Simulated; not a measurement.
# Changed inputs in constrained RPA: VO2 (P4_2/mnm)

Aim: hold the target of a cRPA run on VO2 (P4_2/mnm) and move one thing at a time.

Method: constrained RPA on LDA, plane waves, PAW.

The database entry behind the starting cell differs from later determinations by our own check (a about 0.6 % short), so it need not match the best structure at ambient conditions.

## (1) The starting structure

Symmetry: P4_2/mnm, No. 136, tetragonal system. Conventional cell: a = 4.530 Å, b = 4.530 Å, c = 2.869 Å, α = 90.00°, β = 90.00°, γ = 90.00°. V has 6 O at 1.90 to 1.95 Å nearest. O has 3 V at 1.90 to 1.95 Å nearest. Farther neighbours and most contacts between anions are not listed.

The cell and positions come from the Crystallography Open Database and are kept as given unless a step says otherwise. The program's search for lower electronic states was switched off, so nothing shows that the state found is the lowest. The default PAW set here is soft_2. Its files were made with PBE.

## (2) Base: V d, bands v1 to c9, 4×4×6 mesh, medium accuracy

Constrained RPA screens the interaction with every transition except those inside the target bands, which a later many-body model would treat itself.

The input, input.yaml:

```yaml
crystal:
  lattice:
    - [2.265, 2.265, 3.20319372]
    - [-2.265, -2.265, 3.20319372]
    - [2.02868936, -2.02868936, 0.0]
  atoms:
    - { symbol: V, position: [0.0, 0.0, 0.0] }
    - { symbol: V, position: [0.5, 0.5, 0.5] }
    - { symbol: O, position: [0.305, 0.305, 0.0] }
    - { symbol: O, position: [0.195, 0.805, 0.5] }
    - { symbol: O, position: [0.695, 0.695, 0.0] }
    - { symbol: O, position: [0.805, 0.195, 0.5] }
kpoints:
  mp_grid: { grid: [8, 8, 12] }
hamiltonian:
  xc: lda
scf:
  occupations: { method: gaussian, width: 0.08 }
  n_extra_bands: 24
  max_iter: 150
  lower_state_search: "off"
output:
  crpa:
    kmesh: [4, 4, 6]
    target_bands: [v1, c9]
    projections: [{ species: V, l: d, shell: 3 }]
  local_orbitals:
    kmesh: [8, 8, 12]
    orbitals: [{ species: V, l: d, shell: 3 }]
    window: { bands: [v1, c9] }
    seedname: lo
```

Started as:

```
dft run input.yaml --threads 8 --pin off --max-ram 14745MiB --backend cpu --events-out ev --progress --plain --runs-dir out
```

Numbers of over 12 decimals in the logs are rounded to 6 here.

Output:

```text
scf.n_extra_bands = 24 over 25 filled bands (N_el = 50.0): the run solves 49 bands
Engine: dft, aarch64-unknown-linux-gnu
Pseudopotentials: kind: paw
Pseudopotential: V, paw, valence charge 13, recommended cutoff 420 eV (normal), V.paw
Pseudopotential: O, paw, valence charge 6, recommended cutoff 420 eV (normal), O.paw
Functional definition: SPW92
  exchange = slater_x
  correlation = pw_c
Crystal: 6 atoms, lattice volume = 58.874 Å³
Basis set: ecut = 420 eV, 1153 PW (Γ)
Bands: 49, of which v1, the nominal top of the filled ones, is band 25 counted from 1 (24 counted from 0)
Symmetry: 16 space group operations
Space group: P42/mnm (ITA 136), of the structure as read, at distance tolerance 3.9e-5 Å
k-points: 105 of 768
Non-local potential: V, projectors of the file, l = 0: 3, l = 1: 2, l = 2: 3, l = 3: 1
Non-local potential: O, projectors of the file, l = 0: 2, l = 1: 2, l = 2: 1
PAW form: soft (Blöchl's): semilocal exchange-correlation on the pseudo side does not see the compensation charge
PAW frozen core: V, regenerated for the run's functional, and the local potential with it (the file was generated under x = pbe(κ = 0.804, μ = 0.219515), c = pbe(β = 0.066725))
PAW frozen core: O, regenerated for the run's functional, and the local potential with it (the file was generated under x = pbe(κ = 0.804, μ = 0.219515), c = pbe(β = 0.066725))
PAW one-centre angular grid: V, 590 points (default); XC on 64 Gauss nodes
PAW one-centre angular grid: O, 110 points (default); XC on 64 Gauss nodes
Initial density: superposition of atomic densities (neutral atoms: chi_scale 0, normalization atom), corrected by the library's trained network
Initial wavefunctions: pseudopotential atomic-orbital guess
Functional: x = slater, c = lda
SCF iter   1: F=—  HF=-7946.391934 eV  |F-HF|=—  |Δ(HF+E_count)|=         —  Δρ=2.76e-2  dr2=3.71e-1  ethr=1.77e-3  ⟨swp⟩=5.2  Hψ=19920  notcnv=0  defer=613
preconditioner: auto → LDOS  [metal: Δε(μ)=0.003 eV  Ē_g=18.651 eV  σ=0.080 eV  W_gap=0.02  n_scr=18 (ndim 8)  ℏωp=28.2 eV  f_vac=0.028  D(μ)=6.35/eV (n_scr^D=80)  β→1.0]
SCF iter   2: F=—  HF=-7946.338221 eV  |F-HF|=—  |Δ(HF+E_count)|=   5.37e-2  Δρ=1.54e-2  dr2=7.12e-2  ethr=7.41e-4  ⟨swp⟩=2.7  Hψ=8522  notcnv=0  defer=1572
SCF iter   3: F=—  HF=-7946.314051 eV  |F-HF|=—  |Δ(HF+E_count)|=   2.42e-2  Δρ=1.62e-3  dr2=1.09e-3  ethr=1.42e-4  ⟨swp⟩=2.0  Hψ=6295  notcnv=0  defer=1572
SCF iter   4: F=—  HF=-7946.313805 eV  |F-HF|=—  |Δ(HF+E_count)|=   2.46e-4  Δρ=2.96e-4  dr2=2.98e-5  ethr=2.17e-6  ⟨swp⟩=2.2  Hψ=5187  notcnv=0  defer=1572
SCF iter   5: F=—  HF=-7946.313799 eV  |F-HF|=—  |Δ(HF+E_count)|=   5.50e-6  Δρ=7.99e-5  dr2=1.42e-6  ethr=5.97e-8  ⟨swp⟩=2.8  Hψ=6088  notcnv=0  defer=1572
[...]
cRPA screening: q 23/96 (q-point 11)
cRPA screening: q 27/96 (q-point 12)
cRPA screening: q 31/96 (q-point 13)
[...]
cRPA screening: q 91/96 (q-point 61)
cRPA screening: q 92/96 (q-point 62)
cRPA screening: q 94/96 (q-point 63)
cRPA screening: q 96/96 (q-point 64)
SCF converged after 6 iterations
Free energy (F): -7946.313799 eV
Harris-Foulkes:  -7946.313799 eV  (|F-HF|=2.83e-9)
Internal energy: -7946.292742 eV  (E = F + TS)
E sigma→0 (E₀):  -7946.303270 eV
Entropy (-TS):   -0.021057 eV (-3.510 meV/atom)
Fermi energy:    10.931378 eV
--- Per-component energies (eV) ---
  E_band       = -453.480157
  E_kinetic    = 1363.763033
  E_local      = -3571.439888  (includes V_loc(G=0)·N_el)
  E_nonlocal   = 107.974377
  E_hartree    = 1439.618145
  E_xc         = -547.254303
  E_vxc        = -700.834131  (∫ρ·V_xc dr)
  E_paw        = -2704.285673  (= ΣΔE_a)
  E_vpaw       = -532.184765  (= ΣTr[D̂ρ^β])
  E_aug_tail   = 0.010453  (compensation charges beyond the density's cutoff)
  E_ewald      = -4035.758872
  E_core_change = 1.079986  (= ΣΔE_core)
  E_smearing   = -0.021057  (= −TS)
  E_closure    = 0.000000  (closes the sum)
  Σ components = -7946.313799   (vs F -7946.313799, Δ=0.00e0)
--- Band table (eV; the first three rows and the last of 105) ---
  k-point 0: bands = [... 21 lower, 8.7133, 8.7133, 9.0949, 10.3489, 10.5439, 10.8597, 10.8597, 11.0241, ... 20 higher]
  k-point 1: bands = [... 21 lower, 8.5235, 8.5235, 9.0841, 10.5718, 10.6211, 10.9529, 10.9996, 10.9996, ... 20 higher]
  k-point 2: bands = [... 21 lower, 8.0574, 8.0574, 9.0002, 10.7741, 10.8024, 10.9782, 11.3189, 11.3189, ... 20 higher]
  k-point 104: bands = [... 21 lower, 7.7819, 8.3563, 8.3563, 11.1803, 11.1803, 11.5920, 11.5920, 11.6894, ... 20 higher]
--- cRPA (band scheme, projected local orbitals): target bands 25..34 (1-based), 10 Wannier function(s), 4×4×6 mesh, 68 bands' worth read of 73 solved, ecut_chi 136.0 eV, v(q+G=0) probe_charge, pair densities all_electron ---
  bands read: the sum over 68 bands ends inside a degenerate multiplet in 2 slots, whose members it reads at an even weight; the widest, k=2: bands 68 to 69 (counted from 1) at 1/2 each
  χ-basis size per q: N_G = 200..228
  window electrons = 2.0000, filled by tetrahedron_uncorrected; constrained ε̄⁻¹(q = 0, 0) head = 0.147839; min gauge Gram eig = 0.5577
  Kanamori averages over each shell's own Wannier functions (sites counted from 0, functions from 1):
  Each shell's averages of U are screened by what lies outside the whole window alone: parameters of one model of all the shells.
    Site 0, 3D, 5 of 5 d orbitals (Wannier functions 1, 2, 3, 4, 5; wannier90's mr 1, 2, 3, 4, 5):
      screened: U = 3.2757 eV, U' = 2.4146 eV, J = 0.4112 eV
      screened, to within: U = 3.1e-3 eV, U' = 3.1e-3 eV, J = 5.2e-4 eV
      bare: V = 16.9268 eV, V' = 15.7250 eV, J = 0.5501 eV
    Site 1, 3D, 5 of 5 d orbitals (Wannier functions 6, 7, 8, 9, 10; wannier90's mr 1, 2, 3, 4, 5):
      screened: U = 3.2485 eV, U' = 2.4214 eV, J = 0.4180 eV
      screened, to within: U = 3.0e-3 eV, U' = 3.0e-3 eV, J = 5.4e-4 eV
      bare: V = 16.8519 eV, V' = 15.7437 eV, J = 0.5689 eV
  Hermiticity witness max|P − P†| over intra, direct and exchange elements: 1.24e-14 eV (screened), 3.47e-18 eV (bare)
  Reality witness max|Im| over intra, direct and exchange elements: 4.62e-12 eV (screened), 2.15e-13 eV (bare)
```

It took 8.6 min on 8 threads of Arm Neoverse V1, shared host; peak memory 0.89 GiB.

Reading the cycles: dr2 is the Hartree energy of the density residual (eV), the measure of convergence; HF is the Harris–Foulkes estimate of the energy, which meets the free energy F at convergence.

Numbers from this step:

```
U                                                 : 3.276 eV
U prime (inter-orbital)                           : 2.415 eV
J                                                 : 0.4112 eV
bare V                                            : 16.93 eV
bare J                                            : 0.5501 eV
stated bound on U                                 : 0.003016 eV
U over bare V                                     : 0.1935
electrons in the window                           : 2.000
head of the constrained inverse dielectric matrix : 0.1478
least eigenvalue of the projection's overlap      : 0.5577
target functions                                  : 10
bands in the sums                                 : 68
r.m.s. miss of the model bands                    : 1.68e-4 eV
width of the target bands                         : 5.704 eV
weight of the projected orbitals in the window    : 0.7572
```

On the V d shell, screening brings the on-site interaction from 16.9 eV down to U = 3.28 eV.

## (3) Changed: 2×2×4 mesh

input.yaml: that of step 2 with these lines changed.

```diff
@@ -23,9 +23,4 @@
   crpa:
-    kmesh: [4, 4, 6]
+    kmesh: [2, 2, 4]
     target_bands: [v1, c9]
     projections: [{ species: V, l: d, shell: 3 }]
-  local_orbitals:
-    kmesh: [8, 8, 12]
-    orbitals: [{ species: V, l: d, shell: 3 }]
-    window: { bands: [v1, c9] }
-    seedname: lo
```

Output:

```text
[...]
Crystal: 6 atoms, lattice volume = 58.874 Å³
Basis set: ecut = 420 eV, 1153 PW (Γ)
Bands: 49, of which v1, the nominal top of the filled ones, is band 25 counted from 1 (24 counted from 0)
[... 1 set-up line as in the run before ...]
[...]
k-points: 105 of 768
[...]
SCF iter   1: F=—  HF=-7946.391934 eV  |F-HF|=—  |Δ(HF+E_count)|=         —  Δρ=2.76e-2  dr2=3.71e-1  ethr=1.77e-3  ⟨swp⟩=5.2  Hψ=19920  notcnv=0  defer=613
[...]
SCF iter   6: F=-7946.313799 eV  HF=-7946.313799 eV  |F-HF|=2.83e-9  |Δ(HF+E_count)|=   4.21e-7  Δρ=1.08e-5  dr2=3.01e-8  ethr=2.00e-10  ⟨swp⟩=9.2  Hψ=22403  notcnv=0
SCF 1 converged in 6 iterations: F = -7946.313799 eV  dr2 = 3.01e-8
[...]
NSCF: frozen V_eff on 9 k-points
[...]
cRPA screening: q 1/16
cRPA screening: q 2/16
cRPA screening: q 4/16 (q-point 3)
cRPA screening: q 5/16
cRPA screening: q 7/16 (q-point 6)
cRPA screening: q 11/16 (q-point 7)
cRPA screening: q 13/16
cRPA screening: q 14/16
cRPA screening: q 16/16 (q-point 15)
SCF converged after 6 iterations
Free energy (F): -7946.313799 eV
[...]
Internal energy: -7946.292742 eV  (E = F + TS)
E sigma→0 (E₀):  -7946.303270 eV
Entropy (-TS):   -0.021057 eV (-3.510 meV/atom)
Fermi energy:    10.931378 eV
[...]
--- Band table (eV; the first three rows and the last of 105) ---
  k-point 0: bands = [... 21 lower, 8.7133, 8.7133, 9.0949, 10.3489, 10.5439, 10.8597, 10.8597, 11.0241, ... 20 higher]
  k-point 1: bands = [... 21 lower, 8.5235, 8.5235, 9.0841, 10.5718, 10.6211, 10.9529, 10.9996, 10.9996, ... 20 higher]
  k-point 2: bands = [... 21 lower, 8.0574, 8.0574, 9.0002, 10.7741, 10.8024, 10.9782, 11.3189, 11.3189, ... 20 higher]
  k-point 104: bands = [... 21 lower, 7.7819, 8.3563, 8.3563, 11.1803, 11.1803, 11.5920, 11.5920, 11.6894, ... 20 higher]
[...]
χ-basis size per q: N_G = 204..228
[...]
screened: U = 3.2844 eV, U' = 2.4162 eV, J = 0.4146 eV
      screened, to within: U = 3.2e-3 eV, U' = 3.2e-3 eV, J = 5.4e-4 eV
      bare: V = 17.0782 eV, V' = 15.8705 eV, J = 0.5533 eV
[...]
screened: U = 3.2577 eV, U' = 2.4229 eV, J = 0.4213 eV
      screened, to within: U = 3.1e-3 eV, U' = 3.1e-3 eV, J = 5.6e-4 eV
      bare: V = 17.0039 eV, V' = 15.8891 eV, J = 0.5719 eV
[...]
```

Elapsed: 40 s, on 8 threads; peak memory 0.76 GiB.

Numbers from this step:

```yaml
u: 3.284 eV
u_prime_inter_orbital: 2.416 eV
j: 0.4146 eV
bare_v: 17.08 eV
bare_j: 0.5533 eV
stated_bound_on_u: 0.003111 eV
u_over_bare_v: 0.1923
electrons_in_the_window: 2.000
head_of_the_constrained_inverse_dielectric_matrix: 0.1327
least_eigenvalue_of_the_projection_s_overlap: 0.5577
target_functions: 10
bands_in_the_sums: 68
width_of_the_target_bands: 5.704 eV
weight_of_the_projected_orbitals_in_the_window: 0.7572
```

On the V d shell, screening brings the on-site interaction from 17.1 eV down to U = 3.28 eV.

## (4) Changed: accuracy high

input.yaml: that of step 3 with these lines changed.

```diff
@@ -23,4 +23,5 @@
   crpa:
-    kmesh: [2, 2, 4]
+    kmesh: [4, 4, 6]
     target_bands: [v1, c9]
     projections: [{ species: V, l: d, shell: 3 }]
+    accuracy: high
```

Output:

```text
[...]
Crystal: 6 atoms, lattice volume = 58.874 Å³
Basis set: ecut = 420 eV, 1153 PW (Γ)
Bands: 49, of which v1, the nominal top of the filled ones, is band 25 counted from 1 (24 counted from 0)
[... 1 set-up line as in the run before ...]
[...]
k-points: 105 of 768
[...]
χ-basis size per q: N_G = 200..228
[...]
screened: U = 3.2761 eV, U' = 2.4150 eV, J = 0.4113 eV
      screened, to within: U = 2.3e-4 eV, U' = 2.3e-4 eV, J = 5.0e-5 eV
      bare: V = 16.9268 eV, V' = 15.7250 eV, J = 0.5501 eV
[...]
screened: U = 3.2489 eV, U' = 2.4218 eV, J = 0.4180 eV
      screened, to within: U = 2.2e-4 eV, U' = 2.2e-4 eV, J = 5.1e-5 eV
      bare: V = 16.8519 eV, V' = 15.7437 eV, J = 0.5689 eV
[...]
[key lines of the parts left out:]
SCF converged after 6 iterations
Free energy (F): -7946.313799 eV
Fermi energy:    10.931378 eV
```

The job ended after 14 min (8 threads; peak memory 0.97 GiB; 1.8 h of CPU time).

Numbers from this step:

```yaml
u: 3.276 eV
u_prime_inter_orbital: 2.415 eV
j: 0.4113 eV
bare_v: 16.93 eV
bare_j: 0.5501 eV
stated_bound_on_u: 2.21e-4 eV
u_over_bare_v: 0.1935
electrons_in_the_window: 2.000
head_of_the_constrained_inverse_dielectric_matrix: 0.1478
least_eigenvalue_of_the_projection_s_overlap: 0.5577
target_functions: 10
bands_in_the_sums: 68
width_of_the_target_bands: 5.704 eV
weight_of_the_projected_orbitals_in_the_window: 0.7572
```

On the V d shell, screening brings the on-site interaction from 16.9 eV down to U = 3.28 eV.

## (5) Changed: sums over states

input.yaml: that of step 4 with these lines changed.

```diff
@@ -26,2 +26,4 @@
     projections: [{ species: V, l: d, shell: 3 }]
-    accuracy: high
+    accuracy: sum_over_states
+    n_empty_bands: 25
+    ecut_chi: 136
```

Output:

```text
[...]
Crystal: 6 atoms, lattice volume = 58.874 Å³
Basis set: ecut = 420 eV, 1153 PW (Γ)
Bands: 49, of which v1, the nominal top of the filled ones, is band 25 counted from 1 (24 counted from 0)
[... 1 set-up line as in the run before ...]
[...]
k-points: 105 of 768
[...]
χ-basis size per q: N_G = 200..228
[...]
U and J over all bands: no bound (output.crpa.accuracy: sum_over_states); those below are of the sums over the bands read on the sphere of ecut_chi, with what the atoms add
[...]
screened: U = 3.4678 eV, U' = 2.5015 eV, J = 0.4646 eV
      bare: V = 16.9268 eV, V' = 15.7250 eV, J = 0.5501 eV
[...]
screened: U = 3.4418 eV, U' = 2.5080 eV, J = 0.4711 eV
      bare: V = 16.8519 eV, V' = 15.7437 eV, J = 0.5689 eV
[...]
[key lines of the parts left out:]
SCF converged after 6 iterations
Free energy (F): -7946.313799 eV
Fermi energy:    10.931378 eV
```

Run time: 29 s. Hardware: 8 threads; peak memory 0.64 GiB.

This variant gives U = 3.47 eV against 3.28 eV. It is a finite sum over empty states with no bound on its error and stays out of the table below.

## (6) Changed: orbitals of another atom

input.yaml: that of step 5 with these lines changed.

```diff
@@ -25,5 +25,2 @@
     target_bands: [v1, c9]
-    projections: [{ species: V, l: d, shell: 3 }]
-    accuracy: sum_over_states
-    n_empty_bands: 25
-    ecut_chi: 136
+    projections: [{ species: O, l: p }]
```

Output:

```text
Error: invalid value for `output.crpa.projections`: 12 orbital(s) selected but the target window spans 10 band(s); name one orbital per band of it
```

The job ended after 0.1 s (8 threads; peak memory 0.082 GiB).

The input was rejected at the start.

The program's message: “Error: invalid value for `output.crpa.projections`: 12 orbital(s) selected but the target window spans 10 band(s); name one orbital per band of it”

The fault put into this input: trial orbitals that do not match the target bands.

## (7) Side by side

Times are wall times on 8 threads of Arm Neoverse V1, shared host, good to a factor of about two.

| run | bare V (eV) | U (eV) | J (eV) | bound on U (eV) | width (eV) | time |
| --- | --- | --- | --- | --- | --- | --- |
| target window | 16.93 | 3.276 | 0.411 | 0.0030 | 5.70 | 8.6 min |
| 2×2×4 mesh | 17.08 | 3.284 | 0.415 | 0.0031 | 5.70 | 40 s |
| accuracy high | 16.93 | 3.276 | 0.411 | 0.0002 | 5.70 | 14 min |

## (8) Summary of results

- target window: U 3.28 eV, J 0.41 eV
- 2×2×4 mesh: U 3.28 eV, J 0.41 eV
- accuracy high: U 3.28 eV, J 0.41 eV

In words: 2×2×4 mesh moves U by +0.01 eV at 0.078 times the time. Accuracy high moves U by +0.0004 eV (within the solver's bounds, for the mean over orbitals). The printed bound covers the solver alone, not the mesh, and no denser mesh than the base was run. The parent state is non-magnetic and the interaction static (zero frequency); U depends on the window and the orbitals, so it belongs to this model alone.

[Paths, hosts, dates, memory and timing lines, banners, echoed tables and standing remarks are left out of the program output.]

[Logs are printed without paths, hosts, clocks, repeated set-up lines and the standing remarks that a program may print on its own settings, such as how far it seeks lower states.]

[Runs of the session that timed out or met a known fault of the program may be left out.]

[Hosts, paths, dates, database ids (printed as entryN), source tags and the programs' standing remarks are cut or masked in the printed files.]
